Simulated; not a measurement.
Entries from a set of simulations; values are calculated unless marked as measured.

Polarisability and absorbance of two-dimensional Ti2CF2 (model structure). The cell holds 5 atoms: 2 Ti, 2 F and 1 C. Cell: a = 3.053 Å, b = 3.053 Å, c = 19.780 Å, α = 90.0°, β = 90.0°, γ = 120.0°. All Cl replaced by F in a single layer of Ti2CCl2. Vacuum lies along c. The calculation used DFT, PBE, plane-wave PAW, default files, scalar-relativistic, independent-particle optical response without local fields (and 2 further levels or steps), with response mesh 18×18×1, line width 0.1 eV, carrier damping 0.05 eV, cutoff 420 eV, Fermi-Dirac occupations, smearing width 0.05 eV, geometry relaxed in one of its runs. The gap on the path is 0 eV and the strongest absorbance peak is 5.40 eV. The peak absorbance is 26.4 %. It took 3 runs, 47 s in all on 4 threads of AMD EPYC 7R13 (Zen 3), shared host (the runs of this entry). At this level (PBE, independent particles) the Ti2CF2 sheet is metallic or nearly so and absorbs 3.2 % of green light at normal incidence. In the base run the highest peak of the absorbance, the carriers’ rise at the lowest energies apart, is 26.4 % of normally incident light, at 5.40 eV (E ∥ x, up to 20 eV). This run has no spin polarisation, although Ti can carry a moment. Values taken over the cell's volume include its vacuum. The program's warnings: optics band completion and optics on partly filled bands. The Fermi-Dirac width of 0.05 eV acts as an electron temperature of 580 K in the carriers' term. The carriers' damping of 0.05 eV is typed, not computed; it shapes the response at the lowest energies. The run has no spin polarisation; magnetic order or correlation, untested here, could change the spectrum.

[Hosts, paths, dates, database ids (printed as entryN), source tags and the programs' standing remarks are cut or masked in the printed files.]
